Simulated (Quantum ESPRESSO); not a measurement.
Entries from a set of simulations; values are calculated unless marked as measured. Some values are withheld and marked by numbers in brackets.

```
! title: Angle-resolved view of monolayer GeSe, strain +1 %
! method: DFT, PBEsol, plane waves, ultrasoft GBRV pseudopotentials, scalar-relativistic
! program: Quantum ESPRESSO 7.5
! settings of one run: cutoff 544.2 eV, 8×6×1 k-mesh, fd occupations, smearing width 0.02 eV, gbrv-pbesol-1.5, 28 bands, photon energies (21.2, 100, 1486.7, 2150, 5414.7) eV, gaussian fwhm 0.6 eV, lorentzian fwhm at zero 0.1 eV, sample temperature 77 K, light unpolarised, analyser angle 54.7 deg from the beam (unpolarised) or the polarisation (linear), emission gaussian fwhm 0.5 eV, emission angle 45 deg from the normal, DOS method Gaussian
! notes: The affinity uses the Kohn–Sham gap, which is too small, so the true affinity is lower and the true ionisation potential usually higher.
! ionisation potential: [2]
! electron affinity (Kohn–Sham): [1]
CELL_PARAMETERS angstrom
3.85820 0.00000 0.00000
0.00000 4.42380 0.00000
0.00000 0.00000 17.78382
ATOMIC_POSITIONS crystal
Ge 0.25000 0.39737 0.56845
Se 0.75000 0.99963 0.57059
Se 0.25000 0.49963 0.42941
Ge 0.75000 0.89737 0.43155
```

Q: Give the missing entries.

[1] electron affinity (Kohn–Sham) (GeSe): 3.57 eV. The valence top of monolayer GeSe, strain +1 % lies 4.61 eV below the vacuum and the lowest empty level 3.57 eV.
[2] ionisation potential (GeSe): 4.61 eV. The valence top of monolayer GeSe, strain +1 % lies 4.61 eV below the vacuum and the lowest empty level 3.57 eV.

Wall times in the study that this comes from, which may hold more runs than are used here (GeSe, 4 atoms, cutoff 544.2 eV), on shared hosts:

| program | run | level | k-mesh | hardware | wall time |
| --- | --- | --- | --- | --- | --- |
| Quantum ESPRESSO's pw.x | relaxation of atoms | PBEsol+D3(BJ) | 6×6×1 | 4 MPI ranks of Arm Neoverse N1 | 7.8 min |
| Quantum ESPRESSO's pw.x | SCF | PBEsol | 8×6×1 | 4 MPI ranks of Arm Neoverse N1 | 63 s |
| Quantum ESPRESSO's pp.x and average.x | post-processing | PBEsol | 8×6×1 | 1 thread of Arm Neoverse N1 | 3.1 s |
| Quantum ESPRESSO's projwfc.x | projections | PBEsol | 8×6×1 | 4 MPI ranks of Arm Neoverse N1 | 1.8 s |
| Quantum ESPRESSO's pw.x | bands at fixed density | PBEsol | – | 4 MPI ranks of Arm Neoverse N1 | 2 min |

Each time is that of one step. Some steps read the files of earlier runs, which need not all be listed here.

[Logs are printed without paths, hosts, clocks, repeated set-up lines and the standing remarks that a program may print on its own settings, such as how far it seeks lower states.]

[Hosts, paths, dates, database ids (printed as entryN), source tags and the programs' standing remarks are cut or masked in the printed files.]

[Maps of the electrostatic potential energy from the unnamed code leave out the sawtooth potential of an applied field or a dipole correction, so their vacuum need not be flat; work functions include it.]
